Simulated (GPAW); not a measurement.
**AlP (P6_3mc): G0W0 with GPAW, start to end**

How does a plane-wave GW calculation on AlP (P6_3mc) run from the first input to the gap?

Method: LDA and many-body steps on it, plane waves, in GPAW 26.7.0.

Report form: the programs' logs are mostly left out.

### 1. The structure

Symmetry: P6_3mc, No. 186, hexagonal system. Conventional cell: a = 3.863 Å, b = 3.863 Å, c = 6.341 Å, α = 90.00°, β = 90.00°, γ = 120.00°. Nearest to Al lie 4 P at 2.37 to 2.38 Å. Nearest to P lie 4 Al at 2.37 to 2.38 Å. Farther neighbours are not listed.

Coordinates:

```cif
data_structure
_symmetry_space_group_name_H-M 'P 1'
_symmetry_Int_Tables_number 1
_cell_length_a 3.8635
_cell_length_b 3.8635
_cell_length_c 6.3414
_cell_angle_alpha 90.000
_cell_angle_beta 90.000
_cell_angle_gamma 120.000
_cell_volume 81.97
loop_
_atom_site_label
_atom_site_type_symbol
_atom_site_fract_x
_atom_site_fract_y
_atom_site_fract_z
_atom_site_occupancy
Al1 Al 0.33333 0.66667 0.00007 1
Al2 Al 0.66667 0.33333 0.50007 1
P3 P 0.33333 0.66667 0.37493 1
P4 P 0.66667 0.33333 0.87493 1
```

The cell and positions are those that the Materials Project relaxed with its own functionals (PBE, PBE+U or r2SCAN), kept fixed. This is not the form that AlP usually takes at ambient conditions.

### 2. Ground state

This step: GPAW 26.7.0; DFT, LDA, plane waves, PAW.

The ground-state density comes first.

run.py

```python
import json
import numpy as np
from gpaw.mpi import world
from ase import Atoms
from gpaw import GPAW, PW, FermiDirac

atoms = Atoms(['Al', 'Al', 'P', 'P'],
    cell=[[3.8634827889, 0.0000000000, 0.0000000000],
      [-1.9317413945, 3.3458742423, 0.0000000000],
      [0.0000000000, 0.0000000000, 6.3414431500]],
    scaled_positions=[[0.3333333333, 0.6666666667, 0.0000690000],
      [0.6666666667, 0.3333333333, 0.5000690000],
      [0.3333333333, 0.6666666667, 0.3749310000],
      [0.6666666667, 0.3333333333, 0.8749310000]],
    pbc=(True, True, True))
calc = GPAW(mode=PW(450),
    xc='LDA',
    kpts={'size': (6, 6, 4), 'gamma': True},
    occupations=FermiDirac(0.001),
    nbands=-8,
    convergence={'density': 1e-6, 'bands': -3},
    maxiter=100,
    txt='gs.txt')
atoms.calc = calc
res = {'energy': atoms.get_potential_energy()}
kpts = calc.get_ibz_k_points()
res['kpts'] = kpts
res['eigenvalues'] = [calc.get_eigenvalues(kpt=k) for k in range(len(kpts))]
res['n_electrons'] = calc.get_number_of_electrons()
calc.write('gs.gpw')

if world.rank == 0:
    with open('result.json', 'w') as f:
        json.dump(res, f, default=lambda x: x.tolist())
```

The run is started by

```sh
$ mpirun -n 4 gpaw python run.py
```

It took 4.4 s on 4 MPI ranks of Arm Neoverse V2, shared host; peak memory 0.64 GiB; 17 s of CPU time.

This step gave:

```
total energy               : -22.75 eV
gap                        : 1.801 eV
k of the valence top       : 0, 0, 0
k of the conduction bottom : 0.5, 0.5, 0
least direct gap           : 2.262 eV
```

The gap is indirect, with the least direct gap 0.46 eV higher.

### 3. Bands along the symmetry lines

Levels along a band path, at the cheap level, show where the edges lie and whether the meshes to come will hold them.

run.py

```python
import json
import numpy as np
from gpaw.mpi import world
from gpaw import GPAW

path = [[0.000000, 0.000000, 0.000000],
    [0.062500, 0.000000, 0.000000],
    [0.125000, 0.000000, 0.000000],
    [0.187500, 0.000000, 0.000000],
    [0.250000, 0.000000, 0.000000],
    [0.312500, 0.000000, 0.000000],
    [0.375000, 0.000000, 0.000000],
    [0.437500, 0.000000, 0.000000],
    [0.500000, 0.000000, 0.000000],
    [0.479167, 0.041667, 0.000000],
    [0.458333, 0.083333, 0.000000],
    [0.437500, 0.125000, 0.000000],
    [0.416667, 0.166667, 0.000000],
    [0.395833, 0.208333, 0.000000],
    [0.375000, 0.250000, 0.000000],
    [0.354167, 0.291667, 0.000000],
    [0.333333, 0.333333, 0.000000],
    [0.291667, 0.291667, 0.000000],
    [0.250000, 0.250000, 0.000000],
    [0.208333, 0.208333, 0.000000],
    [0.166667, 0.166667, 0.000000],
    [0.125000, 0.125000, 0.000000],
    [0.083333, 0.083333, 0.000000],
    [0.041667, 0.041667, 0.000000],
    [0.000000, 0.000000, 0.000000],
    [0.000000, 0.000000, 0.062500],
    [0.000000, 0.000000, 0.125000],
    [0.000000, 0.000000, 0.187500],
    [0.000000, 0.000000, 0.250000],
    [0.000000, 0.000000, 0.312500],
    [0.000000, 0.000000, 0.375000],
    [0.000000, 0.000000, 0.437500],
    [0.000000, 0.000000, 0.500000],
    [0.062500, 0.000000, 0.500000],
    [0.125000, 0.000000, 0.500000],
    [0.187500, 0.000000, 0.500000],
    [0.250000, 0.000000, 0.500000],
    [0.312500, 0.000000, 0.500000],
    [0.375000, 0.000000, 0.500000],
    [0.437500, 0.000000, 0.500000],
    [0.500000, 0.000000, 0.500000],
    [0.479167, 0.041667, 0.500000],
    [0.458333, 0.083333, 0.500000],
    [0.437500, 0.125000, 0.500000],
    [0.416667, 0.166667, 0.500000],
    [0.395833, 0.208333, 0.500000],
    [0.375000, 0.250000, 0.500000],
    [0.354167, 0.291667, 0.500000],
    [0.333333, 0.333333, 0.500000],
    [0.291667, 0.291667, 0.500000],
    [0.250000, 0.250000, 0.500000],
    [0.208333, 0.208333, 0.500000],
    [0.166667, 0.166667, 0.500000],
    [0.125000, 0.125000, 0.500000],
    [0.083333, 0.083333, 0.500000],
    [0.041667, 0.041667, 0.500000],
    [0.000000, 0.000000, 0.500000],
    [0.500000, 0.000000, 0.500000],
    [0.500000, 0.000000, 0.437500],
    [0.500000, 0.000000, 0.375000],
    [0.500000, 0.000000, 0.312500],
    [0.500000, 0.000000, 0.250000],
    [0.500000, 0.000000, 0.187500],
    [0.500000, 0.000000, 0.125000],
    [0.500000, 0.000000, 0.062500],
    [0.500000, -0.000000, 0.000000],
    [0.333333, 0.333333, 0.500000],
    [0.333333, 0.333333, 0.437500],
    [0.333333, 0.333333, 0.375000],
    [0.333333, 0.333333, 0.312500],
    [0.333333, 0.333333, 0.250000],
    [0.333333, 0.333333, 0.187500],
    [0.333333, 0.333333, 0.125000],
    [0.333333, 0.333333, 0.062500],
    [0.333333, 0.333333, 0.000000]]
calc = GPAW('gs.gpw').fixed_density(kpts=path,
    symmetry='off',
    nbands=18,
    convergence={'bands': 14},
    txt='bands.txt')
res = {}
kpts = calc.get_ibz_k_points()
res['kpts'] = kpts
res['eigenvalues'] = [calc.get_eigenvalues(kpt=k) for k in range(len(kpts))]
res['n_electrons'] = calc.get_number_of_electrons()

if world.rank == 0:
    with open('result.json', 'w') as f:
        json.dump(res, f, default=lambda x: x.tolist())
```

The run is started by

```sh
$ mpirun -n 4 gpaw python run.py
```

It took 7.7 s on 4 MPI ranks; peak memory 0.71 GiB.

Numbers from this step:

| Quantity | Value |
| --- | --- |
| gap | 1.801 eV |
| k of the valence top | 0, 0, 0 |
| k of the conduction bottom | 0.5, 0, 0 |
| least direct gap | 2.262 eV |

The gap is 1.801 eV, as in the run before at this level.

Electronic bands along the path, in eV, zero at the top of the highest filled band; v1 is the highest filled band, c1 the lowest empty one:

```
    point     v4     v3     v2     v1    c1    c2    c3    c4
        Γ  -0.93  -0.12   0.00   0.00  2.26  3.07  4.15  4.15
  halfway  -2.50  -1.69  -0.74  -0.45  2.52  3.98  4.36  4.91
        M  -3.55  -2.20  -2.07  -0.86  1.80  3.26  3.87  4.64
  halfway  -3.55  -2.96  -2.16  -1.75  2.65  3.43  5.03  5.29
        K  -4.15  -2.63  -2.63  -2.46  2.09  6.02  6.02  6.05
  halfway  -3.04  -2.15  -1.00  -0.89  3.61  3.91  4.48  4.59
        Γ  -0.93  -0.12   0.00   0.00  2.26  3.07  4.15  4.15
  halfway  -0.82  -0.82  -0.16  -0.16  2.48  3.75  4.26  4.26
        A  -0.51  -0.51  -0.51  -0.51  3.08  3.08  4.67  4.67
  halfway  -1.97  -1.97  -1.17  -1.17  2.91  2.91  4.68  4.68
        L  -1.67  -1.67  -1.64  -1.64  2.17  2.17  3.17  3.17
  halfway  -2.76  -2.76  -1.36  -1.36  2.75  2.75  4.18  4.18
        H  -3.49  -3.49  -1.24  -1.24  2.98  2.98  4.59  4.59
  halfway  -1.98  -1.98  -1.68  -1.68  3.54  3.54  4.82  4.82
        A  -0.51  -0.51  -0.51  -0.51  3.08  3.08  4.67  4.67
jump to L  -1.67  -1.67  -1.64  -1.64  2.17  2.17  3.17  3.17
  halfway  -2.85  -2.05  -1.55  -1.13  2.02  2.18  3.97  4.58
        M  -3.55  -2.20  -2.07  -0.86  1.80  3.26  3.87  4.64
jump to H  -3.49  -3.49  -1.24  -1.24  2.98  2.98  4.59  4.59
  halfway  -3.98  -2.83  -1.94  -1.94  2.85  4.12  4.12  5.94
        K  -4.15  -2.63  -2.63  -2.46  2.09  6.02  6.02  6.05
```

### 4. Empty states on the mesh, 3×3×2 mesh, 386 bands

The sums over transitions need many empty states on a uniform mesh; this step solves for them.

run.py

```python
import json
import numpy as np
from gpaw.mpi import world
from gpaw import GPAW

calc = GPAW('gs.gpw').fixed_density(kpts={'size': (3, 3, 2), 'gamma': True},
    parallel={'domain': 1, 'band': 1},
    txt='nscf.txt')
calc.diagonalize_full_hamiltonian(nbands=386)
calc.write('full.gpw', mode='all')
res = {}
kpts = calc.get_ibz_k_points()
res['kpts'] = kpts
res['eigenvalues'] = [calc.get_eigenvalues(kpt=k) for k in range(len(kpts))]
res['n_electrons'] = calc.get_number_of_electrons()

if world.rank == 0:
    with open('result.json', 'w') as f:
        json.dump(res, f, default=lambda x: x.tolist())
```

The run is started by

```sh
$ mpirun -n 4 gpaw python run.py
```

Wall time 13 s (4 MPI ranks); peak memory 1.5 GiB.

Numbers from this step:

| Item | Value |
| --- | --- |
| gap | 2.091 eV |
| k of the valence top | 0, 0, 0 |
| k of the conduction bottom | 0.3333, 0.3333, 0 |
| least direct gap | 2.262 eV |
| k points computed | 6 |
| lowest point of the top converged band, above the valence top | 149.7706 eV |

On this mesh the gap is 2.091 eV. The earlier step found 1.801 eV, so this mesh misses an edge.

### 5. Screening and self-energy, 3×3×2 mesh, 175 bands, screening to 96 eV

G0W0 replaces the xc potential by the self-energy, built once from these orbitals. Only a window of levels is corrected, while the sums run over the empty bands that the input names.

This step: G0W0 on LDA, plane waves, PAW.

run.py

```python
import json
import numpy as np
from gpaw.mpi import world
from gpaw.response.g0w0 import G0W0

gw = G0W0('full.gpw',
    filename='gw',
    kpts=[0, 4],
    bands=(6, 10),
    ecut=96,
    nbands=175,
    integrate_gamma='WS',
    ppa=True)
gw.calculate()
res = {mode: {k: v for k, v in r.items() if k != 'sigma_eskwn'}
       for mode, r in gw.all_results.items()}

if world.rank == 0:
    with open('result.json', 'w') as f:
        json.dump(res, f, default=lambda x: x.tolist())
```

The run is started by

```sh
$ mpirun -n 4 gpaw python run.py
```

Wall time 13 s (4 MPI ranks); peak memory 1.1 GiB; 52 s of CPU time.

This step gave:

| Property | Result |
| --- | --- |
| G0W0 gap on the points computed | 2.821 eV |
| least direct G0W0 gap on the computed points | 3.274 eV |
| Z at the valence top | 0.7722 |
| Z at the conduction bottom | 0.7997 |
| starting gap on the mesh | 2.091 eV |
| k of the valence top | 0, 0, 0 |
| k of the conduction bottom | 0.3333, 0.3333, 0 |

The gap on the mesh goes from 2.09 eV to 2.82 eV, a correction of +0.73 eV. The start differs from the 1.80 eV found before because the two sample other k points.

Limits: finite bands, cutoff and mesh; coarse k mesh. v1 is the top filled band, c1 the lowest empty one. Levels before and after the correction, in eV, zero at the valence-band top of each column:

```csv
,conduction bottom,valence top
Kohn-Sham,2.09,0.00
G0W0,2.82,0.00
```

```
                        level  energy (eV)
Kohn-Sham             Γ v2-v1        0.000
Kohn-Sham                Γ c1        2.261
Kohn-Sham                Γ c2        3.070
Kohn-Sham  (0.333 0.333 0) v2       -2.628
Kohn-Sham  (0.333 0.333 0) v1       -2.462
Kohn-Sham  (0.333 0.333 0) c1        2.091
Kohn-Sham  (0.333 0.333 0) c2        6.016
     G0W0             Γ v2-v1        0.000
     G0W0                Γ c1        3.274
     G0W0                Γ c2        4.099
     G0W0  (0.333 0.333 0) v2       -2.725
     G0W0  (0.333 0.333 0) v1       -2.589
     G0W0  (0.333 0.333 0) c1        2.821
     G0W0  (0.333 0.333 0) c2        7.141
```

### 6. Where the time went

Times are wall times on 4 MPI ranks of Arm Neoverse V2, shared host, good to a factor of about two.

```
                          step   time  share  memory (GiB)
                  ground state  4.4 s   11 %          0.64
bands along the symmetry lines  7.7 s   20 %          0.71
      empty states on the mesh   13 s   34 %           1.5
     screening and self-energy   13 s   35 %           1.1
```

### 7. Summary of results

```json
{
 "LDA gap": "1.80 eV, indirect",
 "G0W0 gap on the mesh": "2.82 eV",
 "G0W0 gap over the zone (rigid shift)": "2.53 eV",
 "GW settings": "3×3×2 mesh, 175 bands, screening to 96 eV, Godby-Needs plasmon pole",
 "known limits": "not at the basis limit; coarse k mesh"
}
```

What this shows: G0W0 moves the gap on the mesh from 2.09 eV to 2.82 eV (+0.73 eV), with Z of 0.77 and 0.80 at the edges. The mesh misses the band edges by 0.29 eV in all; a rigid shift gives 2.53 eV for the zone. Only 2 of the mesh's irreducible points were corrected, so a valley elsewhere could overtake. Bands and cutoff are finite, so the gap is not at the basis limit. The miss can reach some tenths of an eV and take either sign; the mesh is an error of its own. These stock PAW sets were not made for GW. In the G0W0 run levels were corrected at 2 k points alone, so a gap called «on the mesh» is the least over those, and an edge elsewhere would be missed. A denser mesh or path gives a starting gap of 1.80 eV: the GW mesh misses a band edge, so its gaps are not the fundamental one. The 3×3×2 mesh is coarse for this cell, which bears on the long-range parts of exchange and screening.

[Paths, hosts, dates, memory and timing lines, banners, echoed tables and standing remarks are left out of the program output.]

[Logs are printed without paths, hosts, clocks, repeated set-up lines and the standing remarks that a program may print on its own settings, such as how far it seeks lower states.]

[Runs of the session that timed out or met a known fault of the program may be left out.]

[Hosts, paths, dates, database ids (printed as entryN), source tags and the programs' standing remarks are cut or masked in the printed files.]
